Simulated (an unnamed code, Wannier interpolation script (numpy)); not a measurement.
# MgRh: cost and accuracy of the Hall conductivities

Cheaper and tighter settings are run for MgRh. Which results move, and what do they cost?

Program: the unnamed code. Level of theory: PBE, plane waves, spinors with spin–orbit coupling; Wannier interpolation. Results are calculated unless marked as measured.

Report form: the programs' logs are mostly left out.

### 1. The starting structure

It takes space group Pm-3m (No. 221, cubic). Conventional cell: a = 3.099 Å, b = 3.099 Å, c = 3.099 Å, α = 90.00°, β = 90.00°, γ = 90.00°. Nearest to Mg lie 8 Rh at 2.68 Å. Rh has 8 Mg at 2.68 Å nearest. Farther neighbours are not listed.

The cell is taken from the Crystallography Open Database. 

### 2. The state with spin–orbit coupling, the unnamed code

A spin Hall current needs spin–orbit coupling here, so the states are spinors from the start. The run fixes the density and the energy scale for the windows of the Wannier step. A path through the zone is solved too, as a test for the model.

Input file input.yaml:

```yaml
crystal:
  lattice:
    - [3.0992, 0.0, 0.0]
    - [0.0, 3.0992, 0.0]
    - [0.0, 0.0, 3.0992]
  atoms:
    - { symbol: Mg, position: [0.0, 0.0, 0.0] }
    - { symbol: Rh, position: [0.5, 0.5, 0.5] }
kpoints:
  mp_grid: { grid: [6, 6, 6] }
  band_path:
    path:
      - [0.0, 0.0, 0.0]
      - [0.0, 0.5, 0.0]
      - [0.5, 0.5, 0.0]
      - [0.0, 0.0, 0.0]
      - [0.5, 0.5, 0.5]
      - [0.0, 0.5, 0.0]
    npoints: 15
scf:
  occupations: { method: fermi_dirac, width: 0.05 }
  n_extra_bands: 17
  max_iter: 120
hamiltonian:
  xc: pbe
magnetization:
  noncollinear: true
  spin_orbit: true
output:
  write_bands: true
  eigenvalues: true
checkpoint:
  write: ck
```

Started as:

```bash
> dft run input.yaml --threads 2 --pin off --max-ram 5120MiB --backend cpu --events-out ev --progress --plain --runs-dir out
```

Elapsed: 8.5 s, on 2 threads of Arm Neoverse V1, shared host; peak memory 0.41 GiB; 17 s of CPU time.

This step gave:

```yaml
fermi_energy: 13.90 eV
```

The run, held to time reversal, converged; its Fermi energy lies at 13.90 eV on this program's zero.

### 3. Wannier functions

The dense sums are done on a tight-binding model made from this coarse mesh. The frozen window covers the Fermi energy, where the model has to be best; the outer window reaches high to give the trial orbitals states to project on.

Trial orbitals: Mg 3s, Mg 3p, Rh 5s, Rh 5p and Rh 4d (26 spinor functions). The windows are counted from the Fermi energy of the run before: outer to 41.1 eV above it, frozen to 2.0 eV.

input.yaml, the sections that differ from step 2:

```yaml
kpoints:
  mp_grid: { grid: [6, 6, 6] }
checkpoint:
  read: ck
output:
  wannier:
    kmesh: [4, 4, 4]
    projections:
      - { species: Mg, l: s, shell: 3 }
      - { species: Mg, l: p, shell: 3 }
      - { species: Rh, l: s, shell: 5 }
      - { species: Rh, l: p, shell: 5 }
      - { species: Rh, l: d, shell: 4 }
    seedname: w
    disentanglement:
      window: [6.79, 55.02]
      frozen_window: [6.79, 15.9]
      conv_tol: 1.0e-07
      mix: 1.0
    minimise: true
    conv_tol: 1.0e-05
    max_iter: 1500
    write_tb: true
# crystal, scf, hamiltonian, magnetization: as in step 2
```

Wall time 18 s (2 threads); peak memory 0.51 GiB.

This step gave:

| Item | Value |
| --- | --- |
| gauge-invariant spread | 20.86 Å² |
| total spread | 26.55 Å² |
| line searches of the spread | 82 |
| subspace iterations | 40 |
| mean miss of frozen states between mesh points | 0.01362 eV |

The run warns that some states missed the solver's threshold; the test on the path below shows whether that reached the model.

### 4. Berry-phase sums

Now the model is summed over the zone. Several meshes show the convergence; the finer ones use the symmetry of the state to skip equivalent points.

A script picks the subspace from the projections, lowers the spread by a short descent, and takes spin and orbital operators from the orthonormalised projections. Pairs of states closer than 0.02 eV are damped in the spin and orbital sums (the key broadening serves the optics alone). Meshes are rounded to multiples of the Wannier mesh, and the results are averaged over the point group, which imposes its zeros and equalities. The tops of the windows are set anew from the energies on the Wannier mesh. 

Input file berry.in:

```
seed = w
model = projections
fermi_energy = 13.90474
temperature = 100
threads = 2
electrons = 11
meshes = 24 24 24  56 56 56  80 80 80
reduce_mesh = true
outer_window = 6.79 52.81
frozen_window = 6.79 15.90
subspace_iterations = 15
spread_steps = 150
start = atomic
broadening = 0.1
bands_file = bands.tsv
path = 0 0 0  0 0.5 0  0.5 0.5 0  0 0 0  0.5 0.5 0.5  0 0.5 0
check_window = 1.5
```

Started as:

```bash
> python berry.py berry.in
```

Wall time 32 s (2 threads); peak memory 0.24 GiB; 59 s of CPU time.

The model follows the run's bands within 1.5 eV of the Fermi energy to 29 meV r.m.s. and 104 meV at worst, inside the 50 and 400 meV that were set as limits.

On the meshes from coarse to fine the spin Hall component z:xy at 100 K reads 135, 119 and 125 (hbar/e) S/cm. The last step changes it by about 5 %.

T = 100 K, mesh [80, 80, 80]. Spin Hall conductivity, z:xy = x:yz = y:zx against shift of the Fermi energy, zero at the neutral filling:

```tsv
shift of the Fermi energy (eV)	spin Hall conductivity, z:xy = x:yz = y:zx ((hbar/e) S/cm)
-1.50	-459
-1.40	-346
-1.35	-342
-1.25	-267
-1.20	-71.5
-1.10	436
-1.00	798
-0.95	926
-0.85	873
-0.75	454
-0.70	310
-0.60	279
-0.55	303
-0.45	385
-0.35	382
-0.30	319
-0.20	219
-0.10	159
-0.05	136
0.00	125
0.05	116
0.10	104
0.20	96.2
0.30	83.3
0.35	76.8
0.45	67.1
0.55	53.1
0.60	32
0.70	20.3
0.75	34.3
0.85	37.3
0.95	25.4
1.00	19.8
1.10	11.8
1.20	5.3
1.25	2.5
1.35	-4.5
1.40	-6.4
1.50	-10.8
```

### 5. Self-consistent run, the unnamed code

The chain is run anew with the self-consistent mesh, the Wannier mesh and the top of the frozen window raised together, so their effects aren't told apart.

input.yaml, the sections that differ from step 3:

```yaml
kpoints:
  mp_grid: { grid: [7, 7, 7] }
  band_path:
    path:
      - [0.0, 0.0, 0.0]
      - [0.0, 0.5, 0.0]
      - [0.5, 0.5, 0.0]
      - [0.0, 0.0, 0.0]
      - [0.5, 0.5, 0.5]
      - [0.0, 0.5, 0.0]
    npoints: 15
output:
  write_bands: true
  eigenvalues: true
checkpoint:
  write: ck
# crystal, scf, hamiltonian, magnetization: as in step 3
```

Started as:

```bash
> dft run input.yaml --threads 2 --pin off --max-ram 5120MiB --backend cpu --events-out ev --progress --plain --runs-dir out
```

Run time: 8.4 s. Hardware: 2 threads; peak memory 0.4 GiB.

This step gave:

```yaml
fermi_energy: 14.06 eV
```

The run, held to time reversal, converged; its Fermi energy lies at 14.06 eV on this program's zero.

Against the run before, the free energy moves by 26 meV an atom.

### 6. The Wannier set

The Wannier step is made anew for this run.

Trial orbitals: Mg 3s, Mg 3p, Rh 5s, Rh 5p and Rh 4d (26 spinor functions). The windows are counted from the Fermi energy of the run before: outer to 41.1 eV above it, frozen to 3.0 eV.

input.yaml, the sections that differ from step 5:

```yaml
kpoints:
  mp_grid: { grid: [7, 7, 7] }
checkpoint:
  read: ck
output:
  wannier:
    kmesh: [5, 5, 5]
    projections:
      - { species: Mg, l: s, shell: 3 }
      - { species: Mg, l: p, shell: 3 }
      - { species: Rh, l: s, shell: 5 }
      - { species: Rh, l: p, shell: 5 }
      - { species: Rh, l: d, shell: 4 }
    seedname: w
    disentanglement: { window: [6.79, 55.17], frozen_window: [6.79, 17.06] }
# crystal, scf, hamiltonian, magnetization: as in step 5
```

Run time: 18 s. Hardware: 2 threads; peak memory 0.69 GiB; 33 s of CPU time.

The run warns that some states missed the solver's threshold; the test on the path below shows whether that reached the model.

The run wrote the overlaps, projections and energies for the next step.

### 7. Interpolation on dense meshes

The script again builds its own model from the overlaps and sums it.

Input file berry.in:

```
seed = w
model = projections
fermi_energy = 14.05840
temperature = 100
threads = 2
electrons = 11
meshes = 25 25 25  55 55 55  80 80 80
reduce_mesh = true
outer_window = 6.79 54.61
frozen_window = 6.79 17.06
subspace_iterations = 15
spread_steps = 150
start = atomic
broadening = 0.1
bands_file = bands.tsv
path = 0 0 0  0 0.5 0  0.5 0.5 0  0 0 0  0.5 0.5 0.5  0 0.5 0
check_window = 1.5
```

Started as:

```bash
> python berry.py berry.in
```

Run time: 40 s. Hardware: 2 threads; peak memory 0.41 GiB; 71 s of CPU time.

Counting electrons on the dense mesh moves the Fermi energy by -161 meV from the typed one; the mesh and smearing of the self-consistent run and the miss of the model all enter. All sums of the script use the moved value.

The model follows the run's bands within 1.5 eV of the Fermi energy to 16 meV r.m.s. and 88 meV at worst, inside the 50 and 400 meV that were set as limits.

On the meshes from coarse to fine the spin Hall component z:xy at 100 K reads 128, 129 and 128 (hbar/e) S/cm. The last step changes it by under 1 %, so at the Fermi energy the sum has settled for this model.

### 8. Self-consistent run, the unnamed code

input.yaml, the sections that differ from step 6:

```yaml
kpoints:
  mp_grid: { grid: [9, 9, 9] }
  band_path:
    path:
      - [0.0, 0.0, 0.0]
      - [0.0, 0.5, 0.0]
      - [0.5, 0.5, 0.0]
      - [0.0, 0.0, 0.0]
      - [0.5, 0.5, 0.5]
      - [0.0, 0.5, 0.0]
    npoints: 15
output:
  write_bands: true
  eigenvalues: true
checkpoint:
  write: ck
# crystal, scf, hamiltonian, magnetization: as in step 6
```

Started as:

```bash
> dft run input.yaml --threads 2 --pin off --max-ram 5120MiB --backend cpu --events-out ev --progress --plain --runs-dir out
```

Run time: 9.9 s. Hardware: 2 threads; peak memory 0.44 GiB.

Read from the output:

```
Fermi energy : 13.91 eV
```

The run, held to time reversal, converged; its Fermi energy lies at 13.91 eV on this program's zero.

Against the run before, the free energy moves by -11 meV an atom.

### 9. Wannier functions

Trial orbitals: Mg 3s, Mg 3p, Rh 5s, Rh 5p and Rh 4d (26 spinor functions). The windows are counted from the Fermi energy of the run before: outer to 41.1 eV above it, frozen to 4.0 eV.

input.yaml, the sections that differ from step 8:

```yaml
kpoints:
  mp_grid: { grid: [9, 9, 9] }
checkpoint:
  read: ck
output:
  wannier:
    kmesh: [6, 6, 6]
    projections:
      - { species: Mg, l: s, shell: 3 }
      - { species: Mg, l: p, shell: 3 }
      - { species: Rh, l: s, shell: 5 }
      - { species: Rh, l: p, shell: 5 }
      - { species: Rh, l: d, shell: 4 }
    seedname: w
    disentanglement: { window: [6.79, 55.02], frozen_window: [6.79, 17.91] }
# crystal, scf, hamiltonian, magnetization: as in step 8
```

Elapsed: 33 s, on 2 threads; peak memory 0.99 GiB; 60 s of CPU time.

The run warns that some states missed the solver's threshold; the test on the path below shows whether that reached the model.

The run wrote the overlaps, projections and energies for the next step.

### 10. Sums over the zone

Input file berry.in:

```
seed = w
model = projections
fermi_energy = 13.90704
temperature = 100
threads = 2
electrons = 11
meshes = 24 24 24  54 54 54  84 84 84
reduce_mesh = true
outer_window = 6.79 52.79
frozen_window = 6.79 17.91
subspace_iterations = 15
spread_steps = 150
start = atomic
l_leaves_out = 2 4  # p shells of the metals
broadening = 0.2
bands_file = bands.tsv
path = 0 0 0  0 0.5 0  0.5 0.5 0  0 0 0  0.5 0.5 0.5  0 0.5 0
check_window = 1.5
```

Started as:

```bash
> python berry.py berry.in
```

It took 44 s on 2 threads; peak memory 0.65 GiB.

The model follows the run's bands within 1.5 eV of the Fermi energy to 3.6 meV r.m.s. and 24 meV at worst, inside the 50 and 400 meV that were set as limits.

On the meshes from coarse to fine the spin Hall component z:xy at 100 K reads 120, 113 and 121 (hbar/e) S/cm. The last step changes it by about 7 %.

### 11. Side by side

```tsv
run	spin Hall conductivity ((hbar/e) S/cm)	miss along the path near the Fermi energy, r.m.s. (eV)	core-minutes
420 eV, SCF 6×6×6, Wannier 4×4×4	125	0.0293	2.0
420 eV, SCF 7×7×7, Wannier 5×5×5	128	0.0160	2.2
420 eV, SCF 9×9×9, Wannier 6×6×6	121	0.00364	2.9
```

The runs together, line z:xy. Table of spin Hall conductivity, z:xy by shift of the Fermi energy, zero at the neutral filling; values in (hbar/e) S/cm:

```tsv
shift of the Fermi energy (eV)	420 eV, SCF 6×6×6, Wannier 4×4×4	420 eV, SCF 7×7×7, Wannier 5×5×5	420 eV, SCF 9×9×9, Wannier 6×6×6
-1.50	-459	-363	-370
-1.35	-342	-317	-321
-1.20	-71.5	153	116
-1.05	652	802	781
-0.95	926	1098	1111
-0.80	708	676	725
-0.65	272	300	323
-0.50	336	354	360
-0.35	382	293	267
-0.20	219	188	181
-0.05	136	137	129
0.00	125	128	121
0.05	116	122	112
0.20	96.2	107	95.1
0.35	76.8	90.9	81.3
0.50	51.4	93.1	63
0.65	30.1	117	33.5
0.80	42.3	75.6	24.4
0.95	25.4	-4.8	2
1.05	18.7	-9.2	1.1
1.20	5.3	-7	-8.9
1.35	-4.5	-10.8	-10.8
1.50	-10.8	-10.6	-18.1
```

### 12. What came out

```
spin Hall conductivity z:xy, 420 eV, SCF 6×6×6, Wannier 4×4×4 : 125 (hbar/e) S/cm
spin Hall conductivity z:xy, 420 eV, SCF 7×7×7, Wannier 5×5×5 : 128 (hbar/e) S/cm
spin Hall conductivity z:xy, 420 eV, SCF 9×9×9, Wannier 6×6×6 : 121 (hbar/e) S/cm
```

In words: From the first to the last of the runs compared the spin Hall conductivity goes from 125 to 121 (hbar/e) S/cm, at 1.5 times the cost; the last two runs differ by about 7, less than the last mesh step of their own sums (7.9), so at the Fermi energy no effect of these settings is shown. The key l_leaves_out is set in some of the runs alone, so the orbital Hall values in their logs rest on different operators. Some of the Wannier steps also ran the program's own minimisation, which adds to their cost and isn't used in the sums. Only the intrinsic part is computed; wherever there are carriers, scattering adds side-jump and skew parts of either sign.

[Logs and program files are shortened in this print: banners, set-up blocks, solver, clock and traceback lines can be left out without a mark of their own.]

[Logs are printed without paths, hosts, clocks, repeated set-up lines and the standing remarks that a program may print on its own settings, such as how far it seeks lower states.]

[Hosts, paths, dates, database ids (printed as entryN), source tags and the programs' standing remarks are cut or masked in the printed files.]

[Where a cell is said to come from a database of computed structures, the database is the Materials Project.]

[Lattice constants of own cells that a recipe calls measured were typed without a cited source.]
